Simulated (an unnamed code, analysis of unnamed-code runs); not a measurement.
**A hop of O in ScOF (P2_1/c), charge +2**

Wanted: path and barrier of a jump of O in ScOF (P2_1/c) at charge +2. The case: V_O hop (2.6 Å), in a cell of 48 host atoms with 1 O taken out.

Calculated with the unnamed code; plane-wave PAW DFT, PBEsol; nudged elastic band between two relaxed defect structures at fixed charge in a uniform background.

This is a report of a sequence of runs, with most program output left out.

## Step 1: Starting point

The cell holds 47 atoms: 16 Sc, 15 O and 16 F. Its edges and angles: a = 9.451 Å, b = 8.407 Å, c = 9.451 Å, α = 109.8°, β = 114.3°, γ = 108.8°. It derives from ScOF (space group P2_1/c). Nearest the centre at fractional (0.500, 0.500, 0.500): O21 at 1.32 Å, Sc1 at 1.61 Å, Sc12 at 1.61 Å, F33 at 2.45 Å, F42 at 2.45 Å, O28 at 2.88 Å, O17 at 2.88 Å, O20 at 2.92 Å. The cell carries charge +2.

The cell's shortest repeat is 8.4 Å.

## Step 2: Relaxation of the start point, charge +2

The ends come first: from an unrelaxed start the top is counted from too high an energy, and the barrier comes out too low. Small random displacements break the symmetry of the ideal sites, so that the defect can distort if it gains by it. The charge of +2 is set by the electron count, and a uniform background keeps the cell neutral.

Contents of qp2_c48k1s.start/input.yaml:

```yaml
crystal:
  lattice:
    - [-6.0530124, 5.12448978, 5.14087464]
    - [4.25451339, -5.12448978, 5.1297129]
    - [6.0530124, 5.12448978, -5.14087464]
  atoms:
    - { symbol: Sc, position: [0.38002762, 0.48988169, 0.58187465] }
    - { symbol: Sc, position: [0.38002762, 0.98988169, 0.08187465] }
    - { symbol: Sc, position: [0.88002762, 0.48988169, 0.08187465] }
    - { symbol: Sc, position: [0.88002762, 0.98988169, 0.58187465] }
    - { symbol: Sc, position: [0.09199296, 0.26011831, 0.14014593] }
    - { symbol: Sc, position: [0.09199296, 0.76011831, 0.64014593] }
    - { symbol: Sc, position: [0.59199296, 0.26011831, 0.64014593] }
    - { symbol: Sc, position: [0.59199296, 0.76011831, 0.14014593] }
[... 35 atom lines left out ...]
    - { symbol: F, position: [0.16589888, 0.05089664, 0.05773559] }
    - { symbol: F, position: [0.16589888, 0.55089664, 0.55773559] }
    - { symbol: F, position: [0.66589888, 0.05089664, 0.55773559] }
    - { symbol: F, position: [0.66589888, 0.55089664, 0.05773559] }
total_charge: 2
basis:
  ecutwfc: 420
  xc_grid: 2
hamiltonian:
  xc: pbesol
kpoints:
  mp_grid: { grid: [1, 1, 1], shift: [0.25, 0.25, 0.25] }
scf:
  occupations: { method: fixed }
  max_iter: 100
output:
  forces: true
relax:
  f_tol: 0.02
  max_steps: 70
  random_displacement: { amplitude: 0.03, seed: 2782 }
```

Run with:

```
$ dft run input.yaml --threads 8 --pin off --max-ram 14131MiB --backend cpu --events-out ev --progress --plain --runs-dir out
```

It took 28 s on 8 threads of Arm Neoverse N1, shared host; peak memory 1 GiB.

The steps of the relaxation:

```tsv
step	energy less that of the first step (eV)	largest force component (eV/Å)
1	0.0000	2.8507
2	-2.5906	1.1239
3	-2.9509	0.1866
4	-2.9752	0.0526
5	-2.9768	0.0096
```

The atoms that moved most (Å, from the sites as typed, ahead of the random displacement, the mean shift of all atoms taken out):

```tsv
atom	dx	dy	dz	length
F42	0.209	0.091	0.154	0.275
O23	0.087	-0.243	0.029	0.260
Sc16	0.082	0.148	0.164	0.236
Sc1	0.113	-0.144	-0.115	0.216
Sc7	-0.106	0.116	-0.148	0.216
Sc12	-0.152	-0.106	0.106	0.214
O20	0.042	-0.003	-0.171	0.176
O17	-0.053	0.005	0.164	0.172
```

Neighbours of O21 at the end:

```tsv
atom	distance (Å)
Sc1	2.050
Sc12	2.078
Sc14	2.161
Sc5	2.189
F33	2.484
O25	2.631
O28	2.639
O30	2.718
```

Numbers from this step:

```
free energy                                                                                       : -55117.0308 eV
r.m.s. move of the farther half of the atoms                                                      : 0.05091 Å
largest move from the ideal geometry of this structure, a common shift of the far atoms taken out : 0.2694 Å
```

The relaxation gained 2.977 eV and ended with a largest force component of 0.0096 eV/Å.

## Step 3: Relaxation of the end point, charge +2

The end point is relaxed in the same cell and settings, so that the two energies compare. Atoms more than 3.2 Å from the middle of the hop start where the first relaxation left them, the nearer ones on or close to their ideal places, with small random displacements.

Contents of qp2_c48k1s.end/input.yaml:

```yaml
crystal:
  lattice:
    - [-6.0530124, 5.12448978, 5.14087464]
    - [4.25451339, -5.12448978, 5.1297129]
    - [6.0530124, 5.12448978, -5.14087464]
  atoms:
    - { symbol: Sc, position: [0.38002762, 0.48988169, 0.58187465] }
    - { symbol: Sc, position: [0.38603355, 0.99330821, 0.0852967] }
[... 4 atom lines left out ...]
    - { symbol: Sc, position: [0.59199296, 0.26011831, 0.64014593] }
[... 4 atom lines left out ...]
    - { symbol: Sc, position: [0.61997238, 0.51011831, 0.41812535] }
[... 1 atom line left out ...]
    - { symbol: Sc, position: [0.40800704, 0.73988169, 0.35985407] }
[... 1 atom line left out ...]
    - { symbol: Sc, position: [0.90800704, 0.73988169, 0.85985407] }
    - { symbol: O, position: [0.37907509, 0.27782221, 0.64495376] }
[... 2 atom lines left out ...]
    - { symbol: O, position: [0.87907509, 0.77782221, 0.64495376] }
    - { symbol: O, position: [0.632932, 0.528129, 0.648904] }
[... 3 atom lines left out ...]
    - { symbol: O, position: [0.12092491, 0.22217779, 0.35504624] }
[... 2 atom lines left out ...]
    - { symbol: O, position: [0.62092491, 0.72217779, 0.35504624] }
[... 4 atom lines left out ...]
    - { symbol: F, position: [0.49316105, 0.80089664, 0.63499776] }
[... 8 atom lines left out ...]
    - { symbol: F, position: [0.50683895, 0.19910336, 0.36500224] }
[... 4 atom lines left out ...]
    - { symbol: F, position: [0.66582438, 0.54755077, 0.0605949] }
total_charge: 2
basis:
  ecutwfc: 420
  xc_grid: 2
hamiltonian:
  xc: pbesol
kpoints:
  mp_grid: { grid: [1, 1, 1], shift: [0.25, 0.25, 0.25] }
scf:
  occupations: { method: fixed }
  max_iter: 100
output:
  forces: true
relax:
  f_tol: 0.02
  max_steps: 70
  random_displacement: { amplitude: 0.01, seed: 2782 }
```

The job ended after 29 s (8 threads; peak memory 1 GiB; 3.4 min of CPU time).

Step by step:

```tsv
step	energy less that of the first step (eV)	largest force component (eV/Å)
1	0.0000	3.5735
2	-3.0143	1.5933
3	-3.5439	0.2295
4	-3.5713	0.0676
5	-3.5726	0.0165
```

The atoms that moved most (Å, from the sites as typed, ahead of the random displacement):

```tsv
atom	dx	dy	dz	length
F33	-0.206	-0.097	-0.151	0.274
O30	-0.051	0.258	-0.024	0.264
O23	-0.050	0.257	-0.024	0.263
Sc5	-0.082	-0.153	-0.162	0.237
Sc14	0.107	-0.121	0.151	0.221
Sc12	-0.113	0.139	0.118	0.214
Sc1	0.153	0.102	-0.104	0.211
O25	-0.041	-0.002	0.174	0.179
```

Neighbours of O21 at the end:

```tsv
atom	distance (Å)
Sc12	2.050
Sc1	2.078
Sc7	2.162
Sc16	2.190
F42	2.484
O20	2.631
O17	2.639
O23	2.719
```

This step gave:

```yaml
free_energy: -55117.0308 eV
r_m_s_move_of_the_farther_half_of_the_atoms: 0.05048 Å
largest_move_from_the_ideal_geometry_of_this_structure_a_common_shift_of_the_far_atoms_taken_out: 0.2679 Å
```

The relaxation gained 3.573 eV and ended with a largest force component of 0.017 eV/Å. The end lies within 1 meV of the start.

## Step 4: Nudged elastic band, charge +2

3 movable images are laid between the ends on a pair-potential path, which keeps atoms from colliding in the first guess. Each image feels the true force across the path and a spring force along it. The highest image is set to climb to the top of the path.

This step: plane-wave PAW DFT, PBEsol; nudged elastic band between two relaxed defect structures at fixed charge in a uniform background.

Contents of qp2_c48k1s.neb/input.yaml:

```yaml
crystal:
  lattice:
    - [-6.0530124, 5.12448978, 5.14087464]
    - [4.25451339, -5.12448978, 5.1297129]
    - [6.0530124, 5.12448978, -5.14087464]
  atoms:
    - { symbol: Sc, position: [0.35465055, 0.48739432, 0.5772981] }
    - { symbol: Sc, position: [0.38554656, 0.99187787, 0.08527407] }
    - { symbol: Sc, position: [0.87802122, 0.49093246, 0.08318129] }
    - { symbol: Sc, position: [0.87914063, 0.98757976, 0.58138556] }
    - { symbol: Sc, position: [0.08962691, 0.26038114, 0.14032054] }
    - { symbol: Sc, position: [0.09117414, 0.76139986, 0.64093524] }
    - { symbol: Sc, position: [0.5888156, 0.23262825, 0.63910945] }
    - { symbol: Sc, position: [0.591945, 0.75809357, 0.13620518] }
    - { symbol: Sc, position: [0.11868836, 0.01025505, 0.41738848] }
    - { symbol: Sc, position: [0.12101493, 0.50900658, 0.9161712] }
    - { symbol: Sc, position: [0.61920405, 0.00645289, 0.9173151] }
    - { symbol: Sc, position: [0.61982992, 0.50720097, 0.39530271] }
    - { symbol: Sc, position: [0.40836342, 0.2400735, 0.85749935] }
    - { symbol: Sc, position: [0.40655941, 0.73430516, 0.35795361] }
    - { symbol: Sc, position: [0.90092537, 0.23681413, 0.358128] }
    - { symbol: Sc, position: [0.93834701, 0.76632107, 0.88552825] }
    - { symbol: O, position: [0.3954039, 0.29119924, 0.64357716] }
    - { symbol: O, position: [0.37931425, 0.77685406, 0.14575552] }
    - { symbol: O, position: [0.87877423, 0.27734905, 0.14407909] }
    - { symbol: O, position: [0.86199775, 0.76203536, 0.64628688] }
    - { symbol: O, position: [0.38178423, 0.47539511, 0.37027334] }
    - { symbol: O, position: [0.36611262, 0.97094506, 0.85054475] }
    - { symbol: O, position: [0.84611961, 0.48371965, 0.83691757] }
    - { symbol: O, position: [0.86677646, 0.97138355, 0.35223636] }
    - { symbol: O, position: [0.11575464, 0.22386306, 0.35652691] }
    - { symbol: O, position: [0.12716186, 0.72829681, 0.86110553] }
    - { symbol: O, position: [0.62136863, 0.2186844, 0.85596799] }
    - { symbol: O, position: [0.61907895, 0.7174265, 0.34758781] }
    - { symbol: O, position: [0.13211305, 0.02796026, 0.64880249] }
    - { symbol: O, position: [0.13035126, 0.52257274, 0.14330307] }
    - { symbol: O, position: [0.63063359, 0.02478876, 0.14657563] }
    - { symbol: F, position: [0.48543693, 0.29467984, 0.12520595] }
    - { symbol: F, position: [0.48329836, 0.79476962, 0.63346713] }
    - { symbol: F, position: [0.97911239, 0.29654328, 0.63175187] }
    - { symbol: F, position: [0.99919439, 0.80362621, 0.14194423] }
    - { symbol: F, position: [0.33016341, 0.44917159, 0.93116144] }
    - { symbol: F, position: [0.33315797, 0.94405812, 0.44097976] }
    - { symbol: F, position: [0.83248259, 0.45243038, 0.43086339] }
    - { symbol: F, position: [0.83766957, 0.94922385, 0.94209633] }
    - { symbol: F, position: [0.00923791, 0.19723652, 0.86543949] }
    - { symbol: F, position: [0.00959095, 0.70033688, 0.36693136] }
    - { symbol: F, position: [0.53061538, 0.23677543, 0.39728501] }
    - { symbol: F, position: [0.51954407, 0.6979046, 0.86515164] }
    - { symbol: F, position: [0.1778938, 0.05834825, 0.07521355] }
    - { symbol: F, position: [0.16022547, 0.54886231, 0.56618402] }
    - { symbol: F, position: [0.66378718, 0.03543095, 0.56011197] }
    - { symbol: F, position: [0.66533739, 0.54612043, 0.06057226] }
total_charge: 2
basis:
  ecutwfc: 420
  xc_grid: 2
hamiltonian:
  xc: pbesol
kpoints:
  mp_grid: { grid: [1, 1, 1], shift: [0.25, 0.25, 0.25] }
scf:
  occupations: { method: fixed }
  max_iter: 100
output:
  forces: true
neb:
  images: 3
  f_tol: 0.04
  climbing: true
  initial_path: idpp
  max_iterations: 45
  order_check: false
  final_atoms:
    - { symbol: Sc, position: [0.37925126, 0.49048417, 0.60462245] }
    - { symbol: Sc, position: [0.37986473, 0.99123148, 0.08249183] }
[... 4 atom lines left out ...]
    - { symbol: Sc, position: [0.59255522, 0.26347982, 0.64192613] }
[... 4 atom lines left out ...]
    - { symbol: Sc, position: [0.64439323, 0.51024642, 0.42251153] }
[... 1 atom line left out ...]
    - { symbol: Sc, position: [0.41031902, 0.76519931, 0.36077905] }
[... 2 atom lines left out ...]
    - { symbol: O, position: [0.38002824, 0.28030568, 0.65233678] }
[... 2 atom lines left out ...]
    - { symbol: O, position: [0.88335782, 0.77378389, 0.643305] }
    - { symbol: O, position: [0.61725694, 0.52240141, 0.62959461] }
[... 3 atom lines left out ...]
    - { symbol: O, position: [0.13704966, 0.23568543, 0.35359861] }
[... 2 atom lines left out ...]
    - { symbol: O, position: [0.60364544, 0.70650064, 0.35633255] }
[... 4 atom lines left out ...]
    - { symbol: F, position: [0.4682963, 0.761151, 0.60268461] }
[... 8 atom lines left out ...]
    - { symbol: F, position: [0.51573597, 0.20285063, 0.36644648] }
    - { symbol: F, position: [0.51340004, 0.70303607, 0.87460451] }
[... 3 atom lines left out ...]
    - { symbol: F, position: [0.66898687, 0.54867113, 0.0687904] }
```

Elapsed: 3.2 min, on 8 threads; peak memory 2.5 GiB; 19 min of CPU time.

The path, image by image:

```tsv
image	path (Å)	energy (eV)	O21: x, y, z (Å)
0	0.000	0.0000	1.953, 1.418, 2.498
1	0.742	0.4045	2.064, 1.897, 2.576
2	1.485	0.8853	2.127, 2.568, 2.560
3	2.223	0.4037	2.190, 3.235, 2.544
4	2.962	0.0001	2.297, 3.712, 2.616
```

This step gave:

```
free energy      : -55116.1455 eV
barrier forward  : 0.8853 eV
barrier backward : 0.8853 eV
end less start   : 6.49e-5 eV
hop length       : 2.323 Å
```

Track of the atom that was set to move:

```tsv
image	x (Å)	y (Å)	z (Å)	nearest neighbour	distance (Å)
0	1.953	1.418	2.498	Sc	2.05
1	2.064	1.897	2.576	Sc	1.94
2	2.127	2.568	2.56	Sc	1.884
3	2.19	3.235	2.544	Sc	1.942
4	2.297	3.712	2.616	Sc	2.05
```

The band met its tolerance of 0.04 eV/Å after 8 iterations, with image 2 on top (the start counts as 0). O21, which moves farthest between the ends, has 4 Sc at 2.05 to 2.19 Å nearest at the start and 2 Sc at 1.88 Å at the top.

## Step 5: Outcome

```
barrier forward                         : 0.89 eV
barrier backward                        : 0.89 eV
end less start                          : 0.00 eV
hop length                              : 2.32 Å
band iterations, as the log counts them : 8
```

In words: The top of the band lies 0.89 eV above the start and 0.89 eV above the end, which are alike in energy and neighbours. With an assumed prefactor of 1e13 per second it gives one hop a second along this one path at about 340 K; whether such hops link up through the crystal wasn't checked. At the top O21 stands 1.88 Å from its nearest Sc, 0.17 Å closer than at the start. The order of the top as a saddle was not checked for all atoms, so a bent path could be lower. No image-charge correction is applied; it largely cancels along a path if the charge stays localised alike. Limits: one k-point off the zone centre stands for the whole zone; periodic copies of the defect are only 8.4 Å apart.

[Logs are printed without paths, hosts, clocks, repeated set-up lines and the standing remarks that a program may print on its own settings, such as how far it seeks lower states.]

[Hosts, paths, dates, database ids (printed as entryN), source tags and the programs' standing remarks are cut or masked in the printed files.]
